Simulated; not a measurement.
## AgI: intrinsic spin Hall effect

Aim: the intrinsic spin Hall conductivity of AgI and its change with filling.

Calculated with an electronic-structure code; PBE, plane waves, spinors with spin–orbit coupling; Wannier interpolation.

The database entry behind the starting cell differs from later determinations by our own check (about 0.3 % short), so it need not match the best structure at ambient conditions.

## (1) Starting point

The structure is cubic, space group F-43m (No. 216). Conventional cell: a = 6.473 Å, b = 6.473 Å, c = 6.473 Å, α = 90.00°, β = 90.00°, γ = 90.00°. Ag has 4 I at 2.80 Å nearest. I has 4 Ag at 2.80 Å nearest. Farther neighbours and most contacts between anions are not listed.

The cell is taken from the Crystallography Open Database. 

## (2) The state with spin–orbit coupling

Without spin–orbit coupling the spin Hall conductivity of a non-magnetic crystal vanishes, so the run uses two-component states. It also sets the energy scale for the windows of the Wannier step. A path through the zone is solved too, as a test for the model.

Input file input.yaml:

```yaml
crystal:
  lattice:
    - [0.0, 3.2365, 3.2365]
    - [3.2365, 0.0, 3.2365]
    - [3.2365, 3.2365, 0.0]
  atoms:
    - { symbol: Ag, position: [0.0, 0.0, 0.0] }
    - { symbol: I, position: [0.25, 0.25, 0.25] }
kpoints:
  mp_grid: { grid: [6, 6, 6] }
  band_path:
    path:
      - [0.0, 0.0, 0.0]
      - [-0.5, -0.5, 0.0]
      - [-0.375, -0.375, 0.25]
      - [-0.375, 0.0, 0.375]
      - [0.0, 0.0, 0.0]
      - [0.0, 0.0, 0.5]
    npoints: 15
scf:
  occupations: { method: fermi_dirac, width: 0.05 }
  n_extra_bands: 4
  max_iter: 120
hamiltonian:
  xc: pbe
magnetization:
  noncollinear: true
  spin_orbit: true
output:
  write_bands: true
  eigenvalues: true
checkpoint:
  write: ck
```

On the command line:

```bash
$ dft run input.yaml --threads 2 --pin off --max-ram 5120MiB --backend cpu --events-out ev --progress --plain --runs-dir out
```

Numbers of over 12 decimals in the logs are rounded to 6 here.

The program printed:

```text
scf.n_extra_bands = 4 over 36 filled bands (N_el = 36.0): the run solves 40 bands
Engine: dft, x86_64-unknown-linux-gnu
Pseudopotentials: kind: paw_fr
Pseudopotential: Ag, paw_fr, valence charge 19, recommended cutoff 420 eV (normal), Ag.paw#standard-fr
Pseudopotential: I, paw_fr, valence charge 17, recommended cutoff 420 eV (normal), I.paw#standard-fr
Functional definition: PBE
  parameter kappa = 0.804
  parameter beta = 0.066725
  exchange = pbe_x(kappa = kappa, mu = beta*pi^2/3)
  correlation = pbe_c(beta = beta)
non-collinear run that drives no moment, with spin-orbit: no starting moment large enough to seed its density (crystal.atoms[].spin), no starting occupations that ask for one, no magnetisation constraint and no magnetic field, so the semilocal B_xc is pinned to zero
Crystal: 2 atoms, lattice volume = 67.804 Å³
Basis set: ecut = 420 eV, 1363 PW (Γ)
Bands: 40, of which v1, the nominal top of the filled ones, is band 36 counted from 1 (35 counted from 0)
Symmetry: 24 space group operations + 24 with time reversal
Magnetic group: BNS 216.75 (UNI 1577), of the structure as read, at distance tolerance 4.1e-5 Å
k-points: 16 of 216 (time reversal used)
Projection manifold: j_resolved (fully-relativistic pseudo-atomic orbitals)
Non-local potential: Ag, projectors of the file, l = 0: 3, l = 1: 4, l = 2: 4, l = 3: 2
Non-local potential: I, projectors of the file, l = 0: 2, l = 1: 4, l = 2: 4, l = 3: 4
PAW form: soft (Blöchl's): semilocal exchange-correlation on the pseudo side does not see the compensation charge
PAW one-centre angular grid: Ag, 590 points (default); XC on 96 Gauss nodes
PAW one-centre angular grid: I, 590 points (default); XC on 96 Gauss nodes
Initial density: superposition of atomic densities (chi_scale 0.1, normalization cell, long waves kept (reshape's long-wave potential 0.00 eV rms))
Initial wavefunctions: pseudopotential atomic-orbital guess
Functional: x = pbe(κ = 0.804, μ = 0.219515), c = pbe(β = 0.066725)
SCF iter   1: F=—  HF=-15110.116968 eV  |F-HF|=—  |Δ(HF+E_count)|=         —  Δρ=4.64e-2  dr2=2.25e0  dr2_m=0.00e0 (ungated)  ethr=3.10e-3  |M|=0.00e0 ∫|m|=0.00e0 μB  |m|>n=0.0e0 m-floor=0.0e0 τ_xc=0.0e0  β_m=0.30  ⟨swp⟩=10.4  Hψ=3454  notcnv=0
preconditioner: auto → none  [insulator: Δε(μ)=0.810 eV  Ē_g=9.030 eV  σ=0.050 eV  W_gap=1.00  n_scr=14 (ndim 8)  ℏωp=19.1 eV  f_vac=0.194  D(μ)=0.00/eV (n_scr^D=0)  ε∞_Penn≈5.5]
SCF iter   2: F=—  HF=-15109.378043 eV  |F-HF|=—  |Δ(HF+E_count)|=   7.39e-1  Δρ=1.14e-2  dr2=1.08e-1  dr2_m=0.00e0 (ungated)  ethr=3.10e-3  |M|=0.00e0 ∫|m|=0.00e0 μB  |m|>n=0.0e0 m-floor=0.0e0 τ_xc=0.0e0  β_m=0.33  ⟨swp⟩=3.4  Hψ=1293  notcnv=0
SCF iter   3: F=—  HF=-15109.353944 eV  |F-HF|=—  |Δ(HF+E_count)|=   2.41e-2  Δρ=5.67e-3  dr2=1.53e-2  dr2_m=0.00e0 (ungated)  ethr=3.01e-4  |M|=0.00e0 ∫|m|=0.00e0 μB  |m|>n=0.0e0 m-floor=0.0e0 τ_xc=0.0e0  β_m=0.45  ⟨swp⟩=3.0  Hψ=1178  notcnv=0
SCF iter   4: F=—  HF=-15109.357262 eV  |F-HF|=—  |Δ(HF+E_count)|=   3.32e-3  Δρ=1.74e-3  dr2=1.21e-3  dr2_m=0.00e0 (ungated)  ethr=4.25e-5  |M|=0.00e0 ∫|m|=0.00e0 μB  |m|>n=0.0e0 m-floor=0.0e0 τ_xc=0.0e0  β_m=0.57  ⟨swp⟩=2.0  Hψ=992  notcnv=0
SCF iter   5: F=—  HF=-15109.358709 eV  |F-HF|=—  |Δ(HF+E_count)|=   1.45e-3  Δρ=3.26e-4  dr2=4.41e-5  dr2_m=0.00e0 (ungated)  ethr=3.35e-6  |M|=0.00e0 ∫|m|=0.00e0 μB  |m|>n=0.0e0 m-floor=0.0e0 τ_xc=0.0e0  β_m=0.72  ⟨swp⟩=2.2  Hψ=1098  notcnv=0
SCF iter   6: F=—  HF=-15109.358735 eV  |F-HF|=—  |Δ(HF+E_count)|=   2.56e-5  Δρ=4.05e-5  dr2=1.40e-6  dr2_m=0.00e0 (ungated)  ethr=1.22e-7  |M|=0.00e0 ∫|m|=0.00e0 μB  |m|>n=0.0e0 m-floor=0.0e0 τ_xc=0.0e0  β_m=0.70  ⟨swp⟩=2.0  Hψ=1088  notcnv=0
SCF iter   7: F=—  HF=-15109.358734 eV  |F-HF|=—  |Δ(HF+E_count)|=   8.76e-7  Δρ=1.15e-5  dr2=1.02e-7  dr2_m=0.00e0 (ungated)  ethr=2.78e-10  |M|=0.00e0 ∫|m|=0.00e0 μB  |m|>n=0.0e0 m-floor=0.0e0 τ_xc=0.0e0  β_m=0.85  ⟨swp⟩=7.4  Hψ=2355  notcnv=0
SCF iter   8: F=-15109.358734 eV  HF=-15109.358734 eV  |F-HF|=1.39e-9  |Δ(HF+E_count)|=   3.67e-8  Δρ=1.17e-6  dr2=1.77e-9  dr2_m=0.00e0 (ungated)  ethr=2.78e-10  |M|=0.00e0 ∫|m|=0.00e0 μB  |m|>n=0.0e0 m-floor=0.0e0 τ_xc=0.0e0  ⟨swp⟩=3.7  Hψ=1682  notcnv=0
SCF 1 converged in 8 iterations: F = -15109.358734 eV  dr2 = 1.77e-9
  greatest PAW one-centre occupation: 1.000 electrons in one spin orbital (limit 2), on the Ag atom at site 0 (counted from 0), in its partial waves of l = 0
NSCF: frozen V_eff on 76 k-points
SCF converged after 8 iterations
Magnetization: |M| = 0.0000 μB,  M = (+0.0000, +0.0000, +0.0000) μB
Absolute magnetization: 0.0000 μB (∫|m|)
  site 0: m = (+0.0000, +0.0000, +0.0000) μB, |m| = 0.0000 μB  (R = 1.16 Å)
  site 1: m = (+0.0000, +0.0000, +0.0000) μB, |m| = 0.0000 μB  (R = 1.16 Å)
Free energy (F): -15109.358734 eV
Harris-Foulkes:  -15109.358734 eV  (|F-HF|=1.39e-9)
Internal energy: -15109.358734 eV  (E = F + TS)
E sigma→0 (E₀):  -15109.358734 eV
Entropy (-TS):   -0.000000 eV (-0.000 meV/atom)
Fermi energy:    7.762249 eV
--- Per-component energies (eV) ---
  E_band       = -776.049105
  E_kinetic    = 717.624164
  E_local      = -5487.711342  (includes V_loc(G=0)·N_el)
  E_nonlocal   = -8.920002
  E_hartree    = 2598.571064
  E_xc         = -311.944037
  E_vxc        = -362.067017  (∫ρ·V_xc dr)
  E_paw        = -8725.970211  (= ΣΔE_a)
  E_vpaw       = -832.116840  (= ΣTr[D̂ρ^β])
  E_aug_tail   = 0.000281  (compensation charges beyond the density's cutoff)
  E_ewald      = -3891.008651
  E_smearing   = -0.000000  (= −TS)
  E_closure    = 0.000000  (closes the sum)
  Σ components = -15109.358734   (vs F -15109.358734, Δ=0.00e0)
--- Band table (eV; the first three rows and the last of 16) ---
  k-point 0: bands = [... 32 lower, 7.1865, 7.1865, 7.1865, 7.1865, 8.2995, 8.2995, 12.5165, 12.5165]
  k-point 1: bands = [... 32 lower, 6.6229, 6.6229, 6.9493, 7.0137, 9.1980, 9.1980, 12.4484, 12.4484]
  k-point 2: bands = [... 32 lower, 6.2418, 6.2418, 6.5563, 6.6274, 9.7039, 9.7039, 13.1471, 13.1471]
  k-point 15: bands = [... 32 lower, 4.8304, 4.8808, 5.3262, 5.3442, 11.2823, 11.5204, 11.5259, 11.5593]
```

Elapsed: 9.2 s, on 2 threads of Intel Xeon Platinum 8559C (Emerald Rapids), shared host; peak memory 0.55 GiB; 17 s of CPU time.

In the SCF lines HF is the Harris–Foulkes energy and dr2 the Hartree energy of the density residual, in eV; the loop may stop once dr2 is under the threshold and the program's other checks hold. Hψ counts applications of the Hamiltonian.

Read from the output:

```
Fermi energy                      : 7.762 eV
gap, the smaller of mesh and path : 1.113 eV
```

The electronic bands at the labelled points (eV, zero at the Fermi level; v1 is the highest filled band, c1 the lowest empty one):

| point | v4 | v3 | v2 | v1 | c1 | c2 | c3 | c4 |
| --- | --- | --- | --- | --- | --- | --- | --- | --- |
| Γ | -0.58 | -0.58 | -0.58 | -0.58 | 0.54 | 0.54 | 4.75 | 4.75 |
| 0.47 of the way | -1.77 | -1.77 | -1.46 | -1.46 | 2.47 | 2.47 | 3.58 | 3.58 |
| X | -2.82 | -2.82 | -2.41 | -2.41 | 2.79 | 2.79 | 3.04 | 3.04 |
| 0.53 of the way | -2.82 | -2.79 | -2.41 | -2.39 | 2.96 | 2.97 | 3.35 | 3.46 |
| U | -2.86 | -2.79 | -2.23 | -2.19 | 3.10 | 3.14 | 4.10 | 4.30 |
| 0.47 of the way | -2.88 | -2.73 | -2.30 | -2.19 | 3.57 | 3.84 | 4.43 | 4.51 |
| K | -2.86 | -2.79 | -2.23 | -2.19 | 3.10 | 3.14 | 4.10 | 4.30 |
| 0.47 of the way | -2.16 | -1.99 | -1.26 | -1.20 | 2.55 | 2.69 | 4.72 | 4.87 |
| Γ | -0.58 | -0.58 | -0.58 | -0.58 | 0.54 | 0.54 | 4.75 | 4.75 |
| 0.53 of the way | -1.38 | -1.38 | -1.06 | -0.98 | 1.85 | 1.85 | 5.01 | 5.01 |
| L | -1.69 | -1.69 | -1.36 | -1.36 | 1.95 | 1.95 | 5.38 | 5.38 |

The run, held to time reversal, converged; its Fermi energy lies at 7.76 eV on this program's zero.

## (3) The Wannier set

Hall sums need up to millions of k-points, far too many to solve directly. Wannier functions carry the Hamiltonian from a coarse mesh to any point. States in the frozen window are kept exactly on the mesh, and the wide outer window gives the s and p orbitals states to project on.

Trial orbitals: Ag 5s, Ag 4d, I 5s and I 5p (20 spinor functions). The windows are counted from 7.74 eV, midway between the highest filled and the lowest empty state of the run before: outer to 10.0 eV above it, frozen to 0.2 eV.

input.yaml, the sections that differ from step 2:

```yaml
kpoints:
  mp_grid: { grid: [6, 6, 6] }
checkpoint:
  read: ck
output:
  wannier:
    kmesh: [4, 4, 4]
    projections:
      - { species: Ag, l: s, shell: 5 }
      - { species: Ag, l: d, shell: 4 }
      - { species: I, l: s, shell: 5 }
      - { species: I, l: p, shell: 5 }
    seedname: w
    disentanglement: { window: [-6.04, 17.74], frozen_window: [-6.04, 7.95] }
# crystal, scf, hamiltonian, magnetization: as in step 2
```

The program printed:

```text
[...]
Crystal: 2 atoms, lattice volume = 67.804 Å³
Basis set: ecut = 420 eV, 1363 PW (Γ)
Bands: 40, of which v1, the nominal top of the filled ones, is band 36 counted from 1 (35 counted from 0)
[... 1 set-up line left out ...]
[...]
k-points: 16 of 216 (time reversal used)
Projection manifold: j_resolved (fully-relativistic pseudo-atomic orbitals)
[...]
Stability of the state it starts from, as read at its close in the noncollinear treatment: not read negative (Ritz values of 1 − χ₀K, real part plus size of imaginary part, from 0.93 to 1.0, by its mixing steps under the symmetry group of the SCF that read it)
[...]
iter 1 solved again at ethr=6.04e-7 eV; its pass at ethr=3.10e-3 eV (dr2=2.18e-4 eV) is discarded
SCF iter   1: F=—  HF=-15109.358732 eV  |F-HF|=—  |Δ(HF+E_count)|=         —  Δρ=1.23e-6  dr2=1.72e-9  dr2_m=0.00e0 (ungated)  ethr=6.04e-7  |M|=0.00e0 ∫|m|=0.00e0 μB  |m|>n=0.0e0 m-floor=0.0e0 τ_xc=0.0e0  β_m=0.30  ⟨swp⟩=3.2  Hψ=5120  notcnv=0
eigensolver tolerance schedule: the retry pair's looser diagonalisation over-reported the residual by 126480.48 of it (diagonalisation noise at an unbounded share of the residual, at the tolerance the schedule requests for it); recorded, not acted on — ethr = c·dr2/N_el stays at c = 1.0e-1
[...]
SCF iter   2: F=—  HF=-15109.358734 eV  |F-HF|=—  |Δ(HF+E_count)|=   1.87e-6  Δρ=6.22e-7  dr2=3.76e-10  dr2_m=0.00e0 (ungated)  ethr=4.78e-12  |M|=0.00e0 ∫|m|=0.00e0 μB  |m|>n=0.0e0 m-floor=0.0e0 τ_xc=0.0e0  β_m=0.39  ⟨swp⟩=8.1  Hψ=2640  notcnv=0
SCF iter   3: F=-15109.358734 eV  HF=-15109.358734 eV  |F-HF|=3.27e-11  |Δ(HF+E_count)|=  8.37e-11  Δρ=4.96e-7  dr2=1.39e-10  dr2_m=0.00e0 (ungated)  ethr=1.04e-12  |M|=0.00e0 ∫|m|=0.00e0 μB  |m|>n=0.0e0 m-floor=0.0e0 τ_xc=0.0e0  ⟨swp⟩=1.0  Hψ=1792  notcnv=0
SCF 1 converged in 3 iterations: F = -15109.358734 eV  dr2 = 1.39e-10
[...]
NSCF: frozen V_eff on 10 k-points
the Wannier pass solved 10 of the 64 points of its mesh, and has the states at the others by symmetry: states obtained by the crystal's operations at points that were solved too leave a residual of 7.27e-13 eV (read by the count's bands and the next), within 5.56e-6 eV
[...]
SCF converged after 3 iterations
Magnetization: |M| = 0.0000 μB,  M = (+0.0000, +0.0000, +0.0000) μB
Absolute magnetization: 0.0000 μB (∫|m|)
  site 0: m = (+0.0000, +0.0000, +0.0000) μB, |m| = 0.0000 μB  (R = 1.16 Å)
  site 1: m = (+0.0000, +0.0000, +0.0000) μB, |m| = 0.0000 μB  (R = 1.16 Å)
Free energy (F): -15109.358734 eV
[...]
Internal energy: -15109.358734 eV  (E = F + TS)
E sigma→0 (E₀):  -15109.358734 eV
Entropy (-TS):   -0.000000 eV (-0.000 meV/atom)
Fermi energy:    7.762258 eV
[...]
--- Band table (eV; the first three rows and the last of 16) ---
  k-point 0: bands = [... 32 lower, 7.1865, 7.1865, 7.1865, 7.1865, 8.2995, 8.2995, 12.5165, 12.5165]
  k-point 1: bands = [... 32 lower, 6.6229, 6.6229, 6.9493, 7.0137, 9.1980, 9.1980, 12.4484, 12.4484]
  k-point 2: bands = [... 32 lower, 6.2418, 6.2418, 6.5563, 6.6275, 9.7039, 9.7039, 13.1471, 13.1471]
  k-point 15: bands = [... 32 lower, 4.8303, 4.8808, 5.3262, 5.3442, 11.2823, 11.5205, 11.5259, 11.5594]
```

Elapsed: 6.9 s, on 2 threads; peak memory 0.61 GiB.

The run wrote the overlaps, projections and energies for the next step.

## (4) What came out

| Property | Result |
| --- | --- |
| Hall conductivities | none obtained |

In words: No Hall value is taken from this chain: it ended before the sums over the zone.

[Logs and program files are shortened in this print: banners, set-up blocks, solver, clock and traceback lines can be left out without a mark of their own.]

[Logs are printed without paths, hosts, clocks, repeated set-up lines and the standing remarks that a program may print on its own settings, such as how far it seeks lower states.]

[Hosts, paths, dates, database ids (printed as entryN), source tags and the programs' standing remarks are cut or masked in the printed files.]

[Where a cell is said to come from a database of computed structures, the database is the Materials Project.]

[Lattice constants of own cells that a recipe calls measured were typed without a cited source.]
